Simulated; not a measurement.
# NiI2 (model structure) sheet: optical absorption, part 2 of 2

Aim: how much light one layer of NiI2 (model structure) absorbs, and at which energies. The structure is a model built here, which may or may not match a known phase.

DFT, PBE+U, plane-wave PAW, default files, scalar-relativistic, independent-particle optical response without local fields.

So far: Starting point; Relaxation.

### 3. Ground state and bands

First the ground state: is it a metal or has it a gap?

This step: DFT, PBE+U, plane-wave PAW, default files, scalar-relativistic, ground state.

The cell differs from the one that the last finished run ended in (c 30.429 → 18.130 Å).

The input, input.yaml:

```yaml
crystal:
  lattice:
    - [4.0140065035, 0.0, 0.0]
    - [-2.0070032518, 3.476231603, 0.0]
    - [0.0, 0.0, 18.13]
  atoms:
    - { symbol: I, position: [0.0, 0.0, 0.5863732635] }
    - { symbol: I, position: [0.6666666667, 0.3333333333, 0.4136267365] }
    - { symbol: Ni, position: [0.3333333333, 0.6666666667, 0.5], spin: 1.0 }
magnetization:
  spin_polarized: true
kpoints:
  mp_grid: { grid: [8, 8, 1] }
  band_path:
    path:
      - [0.0, 0.0, 0.0]
      - [0.5, 0.0, 0.0]
      - [0.33333333, 0.33333333, 0.0]
      - [0.0, 0.0, 0.0]
    npoints: 20
scf:
  occupations: { method: fermi_dirac, width: 0.05 }
  n_extra_bands: 7
hamiltonian:
  xc: pbe
  pseudopotentials: { kind: paw }
  hubbard: [{ species: Ni, l: d, u_eff: 6.2 }]
output:
  forces: true
  stress: true
  populations: true
  write_bands: true
```

On the command line:

```sh
dft run input.yaml --threads 4 --pin off --max-ram 8192MiB --backend cpu --events-out ev --progress --plain --runs-dir out
```

Numbers of over 12 decimals in the logs are rounded to 6 here.

Output:

```text
[...]
Crystal: 3 atoms, lattice volume = 252.979 Å³
Basis set: ecut = 420 eV, 4945 PW (Γ), exchange–correlation on 54×54×250 points (8 copies of the dense FFT grid, shifted against one another)
Bands: 33, of which v1, the nominal top of the filled ones, is band 26 counted from 1 (25 counted from 0)
Symmetry: 12 space group operations
[...]
k-points: 10 of 64
[...]
Starting moments: Σ|m| = 1 μB on 1 of 3 sites
[...]
SCF iter   1: F=—  HF=-20865.383899 eV  |F-HF|=—  |Δ(HF+E_count)|=         —  Δρ=7.29e-2 (↑2.74e-2 ↓7.29e-2)  dr2=2.43e1  dr2_m=1.22e0  M=0.579 μB ∫|m|=0.595 μB  β_m=0.30  ethr=3.10e-3  ⟨swp⟩=12.1  Hψ=3631  notcnv=0  defer=5
[...]
SCF iter  16: F=-20864.412176 eV  HF=-20864.412176 eV  |F-HF|=5.44e-8  |Δ(HF+E_count)|=   1.15e-7  Δρ=2.53e-6 (↑2.53e-6 ↓2.23e-6)  dr2=6.11e-8  dr2_m=2.73e-9  M=2.000 μB ∫|m|=2.060 μB  ethr=1.92e-10  ⟨swp⟩=11.8  Hψ=3798  notcnv=0
SCF 1 converged in 16 iterations: F = -20864.412176 eV  dr2 = 6.11e-8
[...]
Symmetry: 4 space group operations
k-points: 21 of 64
[...]
SCF iter   4: F=-20864.412176 eV  HF=-20864.412176 eV  |F-HF|=2.15e-9  |Δ(HF+E_count)|=   4.87e-5  Δρ=6.38e-7 (↑5.74e-7 ↓6.38e-7)  dr2=2.36e-9  dr2_m=3.75e-11  M=2.000 μB ∫|m|=2.060 μB  ethr=1.92e-10  ⟨swp⟩=1.3  Hψ=2979  notcnv=0
SCF 2 converged in 4 iterations: F = -20864.412176 eV  dr2 = 2.36e-9
an SCF along what the orbitals of the run's state read of its open shells (or to have them read: on a GPU, or by another smearing), with 8 of the crystal's symmetry operations given up (21 k-points in place of 10), reached no lower state that the run goes on to. This is no proof of a minimum
NSCF: frozen V_eff on 61 k-points
SCF converged after 16 iterations
Magnetization: 2.0000 μB (27.0000 up, 25.0000 down)
Absolute magnetization: 2.0588 μB (∫|ρ↑−ρ↓|, with the PAW one-centre terms)
[...]
Per-site moments (μB) at R_I (Å): [(0.139295, 1.153743), (0.139295, 1.153743), (1.562325, 1.153743)]
Free energy (F): -20864.412176 eV
[...]
Internal energy: -20864.412176 eV  (E = F + TS)
E sigma→0 (E₀):  -20864.412176 eV
Entropy (-TS):   -0.000000 eV (-0.000 meV/atom)
Fermi energy:    -0.481927 eV
[...]
--- Forces (eV/Å), atoms counted from 1 ---
  atom   1  I      0.00000000     0.00000000    -0.00058960
  atom   2  I     -0.00000000    -0.00000000     0.00058960
  atom   3  Ni    -0.00000000     0.00000000     0.00000000
  max |Σ_I F_I| component: 1.16e-18 eV/Å
--- Stress (GPa, compression-positive) ---
        0.003047       0.000000      -0.000000
        0.000000       0.003047      -0.000000
       -0.000000      -0.000000      -0.001362
  P = ⅓ Tr σ = 0.0016 GPa (0.016 kbar)
--- Band table (eV; the first three rows and the last of 20) ---
  k-point 0 ↑: bands = [... 22 lower, -2.2647, -1.5261, -1.5261, -1.2735, -1.2735, 2.6449, 3.6319, 4.3428, ... 3 higher]
  k-point 1 ↑: bands = [... 22 lower, -2.3982, -2.1164, -1.8350, -1.7755, -1.2410, 3.1198, 4.0919, 4.4611, ... 3 higher]
  k-point 2 ↑: bands = [... 22 lower, -3.5927, -2.7067, -2.3516, -1.9676, -1.3309, 2.8279, 4.2119, 4.7449, ... 3 higher]
  k-point 9 ↓: bands = [... 22 lower, -3.3679, -2.7153, -2.5516, 0.3847, 0.5202, 2.9560, 5.3462, 5.4968, ... 3 higher]
Occupation matrices written to <dir>
--- Löwdin populations: 3 sites ---
  site symbol       q [e]    m [muB]
     0      I     17.3258     0.2430
     1      I     17.3258     0.2430
     2     Ni     17.1348     1.5198
  spilling = 0.004106 (of n_electrons = 52.000000)
```

Run time: 23 s. Hardware: 4 threads of Arm Neoverse V2, shared host; peak memory 1.1 GiB; 87 s of CPU time.

Reading the cycles: dr2 is the Hartree energy of the density residual (eV), the measure of convergence; HF is the Harris–Foulkes estimate of the energy, which meets the free energy F at convergence.

Numbers from this step:

| Quantity | Value |
| --- | --- |
| free energy | -20864.4122 eV |
| Fermi energy | -0.4819 eV |
| gap by band count | 1.543 eV |
| magnetization | 2.000 μB |
| absolute magnetization | 2.059 μB |
| site moments | 0.1393, 0.1393, 1.562 μB |
| electrons | 52 |
| symmetry operations | 12 |
| gap on the path | 1.537 eV |

There is a gap, 1.54 eV on the path, so no carriers' term is needed.

Both spins together. Electronic bands along the path, in eV, zero at the Fermi level; v1 is the highest filled band, c1 the lowest empty one:

```tsv
point	v4	v3	v2	v1	c1	c2	c3	c4
Γ	-0.89	-0.89	-0.79	-0.79	1.21	1.21	3.13	3.31
halfway	-1.54	-1.49	-1.47	-0.85	0.83	1.15	3.31	3.56
M	-2.03	-1.99	-1.35	-1.02	1.07	1.12	2.28	2.56
halfway	-2.24	-2.03	-1.53	-1.33	0.90	1.05	2.91	3.19
K	-2.15	-2.15	-1.53	-1.53	0.92	0.92	3.21	3.48
halfway	-1.74	-1.59	-1.53	-1.19	0.88	0.99	3.61	3.90
Γ	-0.89	-0.89	-0.79	-0.79	1.21	1.21	3.13	3.31
```

### 4. Spectrum

With the density converged, the vertical transitions are summed over the zone.

This step: DFT, PBE+U, plane-wave PAW, default files, scalar-relativistic, independent-particle optical response without local fields.

input.yaml, the sections that differ from step 3:

```yaml
kpoints:
  mp_grid: { grid: [8, 8, 1] }
scf:
  occupations: { method: gaussian, width: 0.02 }
output:
  optics:
    e_range: [0, 10]
    de: 0.05
    sigma: 0.1
    nscf_kmesh: { grid: [15, 15, 1] }
    bands: { spectra_wanted_up_to: 10 }
# crystal, magnetization, hamiltonian: as in step 3
```

Output:

```text
[...]
Crystal: 3 atoms, lattice volume = 252.979 Å³
Basis set: ecut = 420 eV, 4945 PW (Γ)
Bands: 32, of which v1, the nominal top of the filled ones, is band 26 counted from 1 (25 counted from 0)
Symmetry: 12 space group operations
[...]
k-points: 10 of 64
[...]
Starting moments: Σ|m| = 1 μB on 1 of 3 sites
[...]
SCF iter   1: F=—  HF=-20865.355801 eV  |F-HF|=—  |Δ(HF+E_count)|=         —  Δρ=7.30e-2 (↑2.75e-2 ↓7.30e-2)  dr2=2.44e1  dr2_m=1.22e0  M=0.556 μB ∫|m|=0.574 μB  β_m=0.30  ethr=3.10e-3  ⟨swp⟩=13.4  Hψ=3596  notcnv=0
[...]
SCF iter  27: F=-20864.412209 eV  HF=-20864.412209 eV  |F-HF|=7.28e-12  |Δ(HF+E_count)|=  2.91e-11  Δρ=2.27e-8 (↑1.16e-8 ↓2.27e-8)  dr2=1.93e-12  dr2_m=1.37e-13  M=2.000 μB ∫|m|=2.060 μB  ethr=1.00e-12  ⟨swp⟩=10.8  Hψ=2265  notcnv=0
SCF 1 converged in 27 iterations: F = -20864.412209 eV  dr2 = 1.93e-12
[...]
Symmetry: 4 space group operations
k-points: 21 of 64
[...]
SCF iter   4: F=-20864.412209 eV  HF=-20864.412209 eV  |F-HF|=3.91e-8  |Δ(HF+E_count)|=   4.26e-5  Δρ=2.36e-6 (↑1.39e-6 ↓2.36e-6)  dr2=3.93e-8  dr2_m=7.42e-10  M=2.000 μB ∫|m|=2.060 μB  ethr=1.92e-10  ⟨swp⟩=1.7  Hψ=3027  notcnv=0
SCF 2 converged in 4 iterations: F = -20864.412209 eV  dr2 = 3.93e-8
[...]
output.optics: what the bands over the 54 summed would add to eps1, eps2 and the energy-loss function is held between a lower and an upper bound (10 Lanczos steps). eps1, eps2 and their loss function (loss_summed_bands) are given on every row as the summed bands alone make them. Along an axis, on a row where the two bounds hold the loss function to about 1 % of the greater of itself and 0.5 % of |1/eps|, its cell (loss_completed) is given, with the completed eps1 and eps2 that it is formed of (a cell that is left empty reads nan in the table and null in the record). The two bounds hold it so along every axis on all 201 rows up to 10.000 eV. [rest of the remark cut]
SCF converged after 27 iterations
Magnetization: 2.0000 μB (27.0000 up, 25.0000 down)
Absolute magnetization: 2.0589 μB (∫|ρ↑−ρ↓|, with the PAW one-centre terms)
[...]
Per-site moments (μB) at R_I (Å): [(0.139306, 1.153743), (0.139306, 1.153743), (1.562302, 1.153743)]
Free energy (F): -20864.412209 eV
[...]
Internal energy: -20864.412209 eV  (E = F + TS)
E sigma→0 (E₀):  -20864.412209 eV
Fermi energy:    -0.469126 eV
[...]
--- Band table (eV; the first three rows and the last of 20) ---
  k-point 0 ↑: bands = [... 22 lower, -2.2646, -1.5260, -1.5260, -1.2733, -1.2733, 2.6453, 3.6322, 4.3458, ... 2 higher]
  k-point 1 ↑: bands = [... 22 lower, -2.3980, -2.1163, -1.8348, -1.7754, -1.2408, 3.1202, 4.0919, 4.4634, ... 2 higher]
  k-point 2 ↑: bands = [... 22 lower, -3.5925, -2.7065, -2.3514, -1.9675, -1.3308, 2.8282, 4.2123, 4.7462, ... 2 higher]
  k-point 9 ↓: bands = [... 22 lower, -3.3677, -2.7152, -2.5514, 0.3848, 0.5203, 2.9562, 5.3464, 5.4971, ... 2 higher]
Occupation matrices written to <dir>
```

It took 75 s on 4 threads; peak memory 1.6 GiB; 4.8 min of CPU time.

This step gave:

* magnetization: 2 μB
* static polarisability along x: 3.094 Å
* onset (0.5 % absorbance, or the direct gap if higher): 2.013 eV
* strongest absorbance peak: 6.752 eV
* peak absorbance: 19.92 %
* least direct gap on the mesh: 2.013 eV
* bands summed: 54
* spectra valid up to: 14.92 eV
* program's estimate of the k-sum error in Im epsilon: 0.08 %
* electrons in the f-sum: 18.29

The absorbance of the free sheet, E ∥ x or y has structure finer than the step of the table below, so its rows give means over 0.25 eV, whole bins alone (the curve runs from 0 to 10 eV). Peaks (eV: height): 2.400: 5.34, 5.150: 15.8, 5.750: 15.3, 6.750: 19.9, 8.150: 14.9.

Table of absorbance of the free sheet, E ∥ x or y by photon energy; means over each step:

photon energy (eV), absorbance of the free sheet, E ∥ x or y (%) and a bar:
```
     1.50        0.0 
     1.75        0.0 
     2.00        1.2 ##
     2.25        3.4 #####
     2.50        4.9 ########
     2.75        3.4 #####
     3.00        2.7 ####
     3.25        2.9 #####
     3.50        4.4 #######
     3.75        3.8 ######
     4.00        2.2 ####
     4.25        3.3 #####
     4.50        4.2 #######
     4.75        8.1 #############
     5.00       14.5 #######################
     5.25       14.9 ########################
     5.50       11.4 ##################
     5.75       14.0 ######################
     6.00       11.6 ###################
     6.25       11.7 ###################
     6.50       14.9 ########################
     6.75       18.8 ##############################
     7.00       15.4 #########################
     7.25       12.7 ####################
     7.50       11.8 ###################
     7.75       12.9 #####################
     8.00       14.5 #######################
     8.25       14.4 #######################
     8.50       13.9 ######################
     8.75       13.6 ######################
     9.00       11.7 ###################
     9.25       11.2 ##################
     9.50       11.6 ###################
     9.75        8.7 ##############
```

The Im polarisability per area, E ∥ x or y has structure finer than the step of the table below, so its rows give means over 0.25 eV, whole bins alone (the curve runs from 0 to 10 eV). Peaks (eV: height): 2.400: 3.70, 3.450: 2.09, 5.100: 5.82, 5.750: 4.96, 6.750: 5.88.

The Im polarisability per area, E ∥ x or y by photon energy; means over each step:

photon energy (eV), Im polarisability per area, E ∥ x or y (Å) and a bar:
```
     1.50       0.00 
     1.75       0.01 
     2.00       0.97 #####
     2.25       2.44 #############
     2.50       3.23 ##################
     2.75       2.04 ###########
     3.00       1.48 ########
     3.25       1.46 ########
     3.50       2.05 ###########
     3.75       1.65 #########
     4.00       0.89 #####
     4.25       1.26 #######
     4.50       1.53 ########
     4.75       2.95 ################
     5.00       5.37 ##############################
     5.25       5.28 #############################
     5.50       3.70 ####################
     5.75       4.50 #########################
     6.00       3.47 ###################
     6.25       3.35 ##################
     6.50       4.27 #######################
     6.75       5.45 ##############################
     7.00       4.12 #######################
     7.25       3.19 ##################
     7.50       2.82 ################
     7.75       3.02 #################
     8.00       3.36 ##################
     8.25       3.24 ##################
     8.50       3.01 #################
     8.75       2.85 ################
     9.00       2.32 #############
     9.25       2.15 ############
     9.50       2.19 ############
     9.75       1.55 #########
```

Re polarisability per area, E ∥ x or y against photon energy:

photon energy (eV), Re polarisability per area, E ∥ x or y (Å) and a bar from the least value:
```
     0.00       3.09 ####################
     0.25       3.11 ####################
     0.50       3.14 ####################
     0.75       3.20 ####################
     1.00       3.30 #####################
     1.25       3.46 #####################
     1.50       3.70 ######################
     1.75       4.17 ########################
     2.00       5.38 #############################
     2.25       5.26 #############################
     2.50       2.82 ###################
     2.75       2.02 ################
     3.00       2.50 ##################
     3.25       3.09 ####################
     3.50       2.77 ###################
     3.75       2.07 ################
     4.00       2.80 ###################
     4.25       3.72 #######################
     4.50       4.12 ########################
     4.75       5.59 ##############################
     5.00       4.15 ########################
     5.25       1.50 ##############
     5.50       1.35 #############
     5.75       1.44 #############
     6.00       0.61 ##########
     6.25       1.68 ##############
     6.50       1.77 ###############
     6.75       0.30 #########
     7.00      -0.93 ####
     7.25      -1.03 ###
     7.50      -0.56 #####
     7.75      -0.01 ########
     8.00      -0.44 ######
     8.25      -0.98 ####
     8.50      -1.11 ###
     8.75      -1.45 ##
     9.00      -1.67 #
     9.25      -1.30 ##
     9.50      -1.72 #
     9.75      -1.90 
    10.00      -1.53 #
```

### 5. Results

| Property | Result |
| --- | --- |
| gap on the path | 1.54 eV |
| static polarisability along x | 3.09 Å |
| onset (0.5 % absorbance, or the direct gap if higher) | 2.01 eV |
| strongest absorbance peak | 6.75 eV |
| peak absorbance | 19.9 % |

What this shows: At this level (PBE+U, independent particles) the NiI2 sheet has a static in-plane polarisability of 3.09 Å and absorbs 3.1 % of green light at normal incidence. Lines 0.1 eV wide carry a tail of absorption under the direct gap, past the threshold already at 1.94 eV. In the base run the highest peak of the absorbance is 19.9 % of normally incident light, at 6.75 eV (E ∥ x, up to 10 eV). Excitons and phonon-assisted transitions are missing, and so are local fields. In the base run ε includes the program's bounded estimate of what the bands above those summed add. Spin-orbit coupling is left out although heavy atoms are present. The magnetic state comes from one start and need not be the lowest. In the base run the cell is 18.1 Å high, and the in-plane polarisability is (ε − 1) times that height over 4π; a run in another cell uses its own height. Besides steps told in other documents, this task had 1 step that ran out of time; those not told in a step above aren't shown.

[Logs are printed without paths, hosts, clocks, repeated set-up lines and the standing remarks that a program may print on its own settings, such as how far it seeks lower states.]

[Hosts, paths, dates, database ids (printed as entryN), source tags and the programs' standing remarks are cut or masked in the printed files.]
